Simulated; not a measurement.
# GaN (F-43m): Cl_N, q = 0, part 2 of 2

How does the lattice of GaN (F-43m) respond to Cl_N at charge 0, and which states lie at the filling edge? The model is a cell of 54 host atoms with 1 N taken out and 1 Cl put in.

Plane-wave PAW DFT, r2SCAN and PBEsol; relaxation and single points of a defect supercell.

So far: Starting point; Relaxing the atoms, r2SCAN.

### Step 3. Single point

Level of this step: plane-wave PAW DFT, r2SCAN; single point of a neutral defect supercell on the structure relaxed with r2SCAN; PAW set soft_1.

This run also reports how far each state near the gap is spread.

The input, q0.point/input.yaml:

```yaml
crystal:
  checkpoint: "../q0.relax.run"
  host: checkpoint
basis:
  ecutwfc: 500
  xc_grid: 2
hamiltonian:
  xc: r2scan
  pseudopotentials: { kind: paw, paw: { folder: soft_1 } }
kpoints:
  mp_grid: { grid: [2, 2, 2], shift: [0.5, 0.5, 0.5] }
scf:
  occupations: { method: fixed }
  max_iter: 100
output:
  forces: true
  eigenvalues: true
  charged_corrections:
    epsilon: 6.0
    static_epsilon: 10.56
    defect_position: [0.416667, 0.416667, 0.416667]
  eigenstates: { localisation: true }
  populations: true
  band_densities: [{ bands: [v1, v1] }, { bands: [c1, c1] }]
  write_density: true
  write_potential: true
  volumetric_format: npy
checkpoint:
  read: "../q0.relax.run"
  write: "../q0.point.run"
  compress: false
  write_wavefunctions: false
  write_every: 100000
```

Launch:

```bash
$ dft run input.yaml --threads 4 --pin off --max-ram 15073MiB --backend cpu --events-out ev --progress --plain --runs-dir out
```

Numbers of over 12 decimals in the logs are rounded to 6 here.

The log of the run:

```text
[...]
crystal.checkpoint: the structure is that of <dir>, a `relax` run, at its step 15: its result, under r2scan at a charge of 0 e; 54 atoms read, 0 with a starting moment; crystal.structure_sha256 for this input is
[...]
Crystal: 54 atoms, lattice volume = 614.353 Å³
Basis set: ecut = 500 eV, 15593 PW (Γ), exchange–correlation on 144×144×144 points (8 copies of the dense FFT grid, shifted against one another)
Bands: 298, of which v1, the nominal top of the filled ones, is band 244 counted from 1 (243 counted from 0)
Symmetry: 1 space group operations
[...]
k-points: 4 of 8 (time reversal used)
[...]
Stability of the state it starts from, as read at its close in the unpolarized treatment: not read negative (Ritz values of 1 − χ₀K, real part plus size of imaginary part, from 1.1 to 2.5, by its mixing steps under no symmetry)
[...]
SCF iter   1: F=—  HF=-113455.485945 eV  |F-HF|=—  |Δ(HF+E_count)|=         —  Δρ=1.32e-6  dr2=1.28e-8  dr2_τ=6.54e-10  ethr=8.30e-12  ⟨swp⟩=3.0  Hψ=2935  notcnv=0
[...]
SCF iter   2: F=-113455.485945 eV  HF=-113455.485945 eV  |F-HF|=1.11e-9  |Δ(HF+E_count)|=   3.11e-9  Δρ=7.93e-7  dr2=5.40e-9  dr2_τ=7.58e-11  ethr=2.62e-12  ⟨swp⟩=7.0  Hψ=6292  notcnv=0
SCF 1 converged in 2 iterations: F = -113455.485945 eV  dr2 = 5.40e-9
[...]
SCF converged after 2 iterations
Free energy (F): -113455.485945 eV
[...]
Internal energy: -113455.485945 eV  (E = F + TS)
E sigma→0 (E₀):  -113455.485945 eV
Fermi energy:    12.591203 eV
[...]
--- Forces (eV/Å), atoms counted from 1 ---
  atom   1  Ga    -0.00125281    -0.00226516    -0.00193481
  atom   2  N      0.00394553     0.00206558     0.00398922
  [... 19 atoms left out ...]
  atom  22  N      0.00270784    -0.00050058     0.00432322
  [... 1 atom left out ...]
  atom  24  N     -0.00106235    -0.00197578     0.00203021
  [... 2 atoms left out ...]
  atom  27  Ga    -0.00344970    -0.00018112     0.00032982
  atom  28  Cl    -0.00669569     0.00463000     0.00450779
  atom  29  Ga    -0.00009945     0.00418402    -0.00035390
  atom  30  N     -0.00171664    -0.00076993    -0.00072232
  [... 1 atom left out ...]
  atom  32  N     -0.00165822     0.00073815    -0.00064995
  atom  33  Ga     0.00015938     0.00035957     0.00397271
  atom  34  N     -0.00051926     0.00044904    -0.00073226
  [... 10 atoms left out ...]
  atom  45  Ga    -0.01597934     0.01541502     0.01403782
  [... 9 atoms left out ...]
  max |Σ_I F_I| component: 1.25e-3 eV/Å
--- Band table (eV) ---
[...]
[... further k-points left out ...]
--- Löwdin populations: 54 sites ---
  site symbol       q [e]
     0     Ga     12.1684
     1      N      5.8163
  [... 19 atoms left out ...]
    21      N      5.8115
  [... 1 atom left out ...]
    23      N      5.8113
  [... 2 atoms left out ...]
    26     Ga     12.2017
    27     Cl      6.9356
    28     Ga     12.2012
    29      N      5.8110
  [... 1 atom left out ...]
    31      N      5.8113
    32     Ga     12.2011
    33      N      5.8110
  [... 10 atoms left out ...]
    44     Ga     12.4480
  [... 9 atoms left out ...]
  spilling = 0.001831 (of n_electrons = 488.000000)
--- Band densities, each state counted as filled ---
  window                                       electrons  max residual (eV)  cut levels
  bands: [v1, v1]                               2.000000             3.0e-9           0
  bands: [c1, c1]                               2.000000             3.4e-5           0
```

The job ended after 61 s (4 threads of Intel Xeon Platinum 8259CL at 2.50GHz (Skylake/Cascade Lake), shared host; peak memory 4.3 GiB).

States next to the filling edge at the first k-point, on the run's own zero (eigenstates.tsv). The participation number counts the atoms that a state is spread over, of 54; bands count from 0.

| spin | band | energy (eV) | occupation | participation | largest share on | share |
| --- | --- | --- | --- | --- | --- | --- |
| both | 238 | 8.954 | 2.00 | 25.4 | N40 | 0.09 |
| both | 239 | 9.083 | 2.00 | 31.5 | N46 | 0.08 |
| both | 240 | 9.106 | 2.00 | 27.1 | N40 | 0.08 |
| both | 241 | 9.505 | 2.00 | 33.9 | N42 | 0.04 |
| both | 242 | 9.534 | 2.00 | 31.6 | N48 | 0.04 |
| both | 243 | 12.138 | 2.00 | 28.7 | Ga45 | 0.11 |
| both | 244 | 12.897 | 0.00 | 31.2 | Ga45 | 0.12 |
| both | 245 | 13.928 | 0.00 | 38.1 | Ga27 | 0.07 |
| both | 246 | 14.101 | 0.00 | 36.7 | Ga29 | 0.07 |
| both | 247 | 14.156 | 0.00 | 45.8 | Ga27 | 0.05 |
| both | 248 | 14.431 | 0.00 | 39.4 | Cl28 | 0.06 |

Under r2SCAN at the first k-point of a 2×2×2 shifted mesh, the highest filled state is spread over 29 of 54 atoms, and the lowest empty one, 0.76 eV above it, is spread over 31 of 54 atoms.

Valence electrons by atom (Löwdin), nearest atoms first, with the excess over far atoms of the same element, which can also hold differences between inequivalent host sites (the log counts sites from 0):

| atom | distance from the centre (Å) | electrons | excess |
| --- | --- | --- | --- |
| Cl28 | 0.08 | 6.936 | - |
| Ga29 | 2.30 | 12.201 | 0.018 |
| Ga27 | 2.30 | 12.202 | 0.018 |
| Ga33 | 2.30 | 12.201 | 0.018 |
| Ga45 | 2.66 | 12.448 | 0.265 |
| N30 | 3.19 | 5.811 | 0.000 |
| N24 | 3.19 | 5.811 | 0.000 |
| N34 | 3.19 | 5.811 | 0.000 |

Smooth density of the highest filled band in the ac plane at fractional y = 0.417, through the centre, with atoms of N and Cl within 0.45 Å of it.

Ten even steps from '_' (0.00 Å⁻³) to '@' (0.21 Å⁻³), each cell a mean:
```
______________________________________________________
______________________________________________________
______________________________________________________
______________________________________________________
______________________________________________________
______________________________________________________
________________________________________..____________
______________________________________________________
______________________________________________________
______________________________________________________
______________________________________________________
______________________________________________________
______________________________________________________
______________________________________::++--__________
______________________________________::%%@@::________
________________________________________..::..________
______________________________________________________
______________________________________________________
____________________________________________....______
______________________________________________..______
..--::________________________________--==..__________
..##**________________________________..@@%%..________
__::--__..____________________________....++::________
____________________________________________..________
```
Columns run along a (9.5 Å), rows up along c (9.5 Å). Atoms in or near the plane, at fractional coordinates: N at (0.09, 0.08), N at (0.08, 0.42), N at (0.08, 0.75), N at (0.42, 0.08), Cl at (0.43, 0.41), N at (0.42, 0.75), N at (0.74, 0.07), N at (0.74, 0.42), N at (0.75, 0.75).

Smooth density of the lowest empty band in the ac plane at fractional y = 0.417, through the centre, with atoms of N and Cl within 0.45 Å of it.

Ten even steps from '0' (0.000 Å⁻³) to '9' (0.055 Å⁻³), each cell a mean:
```
000000000000000000000000000
000000000000000000000000000
000000000000000000000000000
010000000110000000000000000
145100000363000000121000000
149710000297200000134300000
015720000023210000012520000
000210000000000000000110011
100000000000000000000000011
110000000000000000000000001
000000000000000000000000000
000000000000000000110000000
133000000010000000132000000
157500000010000000013200000
038820000000000000014620000
001310000000000000000110000
000000000000000000000000000
000000000000000000000000000
000000000000000000000000000
000000000000000000000000000
021000000242000000011000000
034410000276100000114400000
025730000024310000022410000
001221000000100000001110000
```
Columns run along a (9.5 Å), rows up along c (9.5 Å). Atoms in or near the plane, at fractional coordinates: N at (0.09, 0.08), N at (0.08, 0.42), N at (0.08, 0.75), N at (0.42, 0.08), Cl at (0.43, 0.41), N at (0.42, 0.75), N at (0.74, 0.07), N at (0.74, 0.42), N at (0.75, 0.75).

Electrostatic potential energy in the ac plane at fractional y = 0.417, through the centre, with atoms of N and Cl within 0.45 Å of it. With pseudopotentials it is smooth inside the atoms' cores, unlike the true potential.

Ten even steps from '0' (-38 eV) to '9' (14 eV), each cell a mean:
```
779999779878999789879999878
778999977778999877778999987
889999998778999998788999998
878999999878999999878999999
512799999523799999523799999
500278788600179999600179999
840158777840058777840058777
787678777787578778786578778
779999877789999779879999789
778999987789999977778999877
789999998889999998789999998
878999998656899999768999999
523799998311389999511699999
500289998410138999610179999
830168888721116999951158878
786578777873226898887688777
789998777788778998778999778
779999777789999999777899877
789999987789999999887899998
888999999889999999988999999
733699999523799999634899999
710169999600179999500389889
851038777840058778730068777
786458778786568778775468778
```
Columns run along a (9.5 Å; values clipped at the 3rd and 97th percentile), rows up along c (9.5 Å). Atoms in or near the plane, at fractional coordinates: N at (0.09, 0.08), N at (0.08, 0.42), N at (0.08, 0.75), N at (0.42, 0.08), Cl at (0.43, 0.41), N at (0.42, 0.75), N at (0.74, 0.07), N at (0.74, 0.42), N at (0.75, 0.75).

### Step 4. Single point, PBEsol

PBEsol on the same structure is run to see how far the result rests on the functional, though not on the errors that semilocal functionals share.

The input, q0.pbesol/input.yaml:

```yaml
crystal:
  checkpoint: "../q0.relax.run"
  host: checkpoint
basis:
  ecutwfc: 420
  xc_grid: 2
hamiltonian:
  xc: pbesol
  pseudopotentials: { kind: paw, paw: { folder: soft_1 }, xc_functional: pbe }
kpoints:
  mp_grid: { grid: [2, 2, 2], shift: [0.5, 0.5, 0.5] }
scf:
  occupations: { method: fermi_dirac, width: 0.01 }
  max_iter: 100
output:
  forces: true
  eigenvalues: true
  charged_corrections:
    epsilon: 6.0
    static_epsilon: 10.56
    defect_position: [0.416667, 0.416667, 0.416667]
checkpoint:
  write: "../q0.pbesol.run"
  compress: false
  write_wavefunctions: false
  write_every: 100000
```

The log of the run:

```text
[...]
Crystal: 54 atoms, lattice volume = 614.353 Å³
Basis set: ecut = 420 eV, 12039 PW (Γ), exchange–correlation on 128×128×128 points (8 copies of the dense FFT grid, shifted against one another)
Bands: 298, of which v1, the nominal top of the filled ones, is band 244 counted from 1 (243 counted from 0)
Symmetry: 1 space group operations
[...]
k-points: 4 of 8 (time reversal used)
[...]
SCF iter   1: F=—  HF=-112014.645825 eV  |F-HF|=—  |Δ(HF+E_count)|=         —  Δρ=1.08e-1  dr2=7.42e1  ethr=3.10e-3  ⟨swp⟩=6.0  Hψ=3896  notcnv=0  defer=22
[...]
SCF iter   5: F=—  HF=-111994.016773 eV  |F-HF|=—  |Δ(HF+E_count)|=   4.53e-3  Δρ=2.98e-3  dr2=2.91e-2  ethr=1.90e-5  ⟨swp⟩=3.8  Hψ=2098  notcnv=0  defer=133
[...]
E sigma→0 (E₀):  -111994.011669 eV
Entropy (-TS):   -0.000002 eV (-0.000 meV/atom)
Fermi energy:    12.510274 eV
[...]
--- Forces (eV/Å), atoms counted from 1 ---
  atom   1  Ga    -0.02251364    -0.03424749    -0.03390207
  atom   2  N      0.18946884    -0.02356938    -0.02175135
  [... 19 atoms left out ...]
  atom  22  N      0.00096657     0.05807422     0.01240416
  [... 1 atom left out ...]
  atom  24  N     -0.05967729    -0.00034114     0.01169924
  [... 2 atoms left out ...]
  atom  27  Ga    -0.00389540    -0.00944060    -0.00895988
  atom  28  Cl    -0.05244411     0.05060770     0.05053661
  atom  29  Ga     0.00966824     0.00783017    -0.01157514
  atom  30  N     -0.01081558     0.00106958     0.05674228
  [... 1 atom left out ...]
  atom  32  N     -0.06020061     0.01042996     0.00094803
  atom  33  Ga     0.00989336    -0.01084783     0.00760600
  atom  34  N     -0.00967686     0.05776406     0.00113690
  [... 10 atoms left out ...]
  atom  45  Ga     0.18795089    -0.19096314    -0.19219714
  [... 9 atoms left out ...]
  max |Σ_I F_I| component: 1.26e-5 eV/Å
--- Band table (eV) ---
[...]
[... further k-points left out ...]
[key lines of the parts left out:]
SCF converged after 12 iterations
Free energy (F): -111994.011670 eV
```

Elapsed: 60 s, on 4 threads; peak memory 3.4 GiB.

The column dr2 measures how far the density is from self-consistency, as an energy; F and HF (Harris–Foulkes) agree once it is small.

Under PBEsol at a 2×2×2 shifted mesh the largest force component on this structure is 0.19 eV/Å, so it isn't at rest in these settings. Filled and empty levels lie 0.22 eV apart, against 0.31 eV under r2SCAN at the same k-points.

From the caveats of place-levels on the r2SCAN run of this state at a 2×2×2 shifted mesh, each cut to its opening words:

- charge 0: a band-filling correction moves a carrier to the host's band edge, which changes its energy by -0.461 eV

### Step 5. What came out

```
charge                                                                 : 0
total moment                                                           : none, the run has no spin polarisation
energy gained in the first finished relaxation of this state as set up : 8.73 eV, from the randomly displaced start
largest displacement from the ideal sites (r2SCAN)                     : 0.71 Å
neighbours of Cl28 (r2SCAN)                                            : Ga 2.33, Ga 2.33, Ga 2.33, Ga 2.58, N 3.14, N 3.14, N 3.14, N 3.20, N 3.20, N 3.20, N 3.20, N 3.20, N 3.20 Å
move of Cl28 off its site                                              : 0.08 Å
highest filled state at the first k-point                              : spread over 29 of 54 atoms
lowest empty state at the first k-point                                : 0.76 eV above it, spread over 31 of 54 atoms
```

In words: At charge 0 the cell relaxes by 8.73 eV from its start (a figure that depends in part on that start) in its first finished relaxation; after the last one (r2SCAN) atoms stand up to 0.71 Å from the ideal sites; at the first k-point the highest filled state is spread over 29 of 54 atoms and the lowest empty one lies 0.76 eV above it. place-levels (r2SCAN) holds charge 0 at 0 μB (lowest) and 2 μB (0.41 eV over the lowest), and puts (+1/0) at 3.03 eV (with band filling) (no change of the lowest state) and (0/−1) at 2.70 eV (with band filling) (no change of the lowest state) above the valence top, with a gap of 2.17 eV. The energy fell by 8.731 eV from the randomly displaced start; against the sites as typed, Ga45 ends farthest off, by 0.71 Å, once the mean shift is taken out. Under r2SCAN at a 2×2×2 shifted mesh, the place-levels run that reads this state adds a band-filling term of -0.46 eV, which it does where it finds carriers beyond a band edge of the host. Under PBEsol at a 2×2×2 shifted mesh, the place-levels run that reads this state adds a band-filling term of -0.73 eV, which it does where it finds carriers beyond a band edge of the host. Keep in mind: r2SCAN makes the gap too small and tends to spread out bound carriers.

[Logs are printed without paths, hosts, clocks, repeated set-up lines and the standing remarks that a program may print on its own settings, such as how far it seeks lower states.]

[Hosts, paths, dates, database ids (printed as entryN), source tags and the programs' standing remarks are cut or masked in the printed files.]

[A defect's name tells the site on which it was built; relaxed atoms can leave that site.]

[For some hosts the program warned that the k-mesh of the response run may be too coarse for force constants and the static dielectric constant; such warnings are not shown here.]
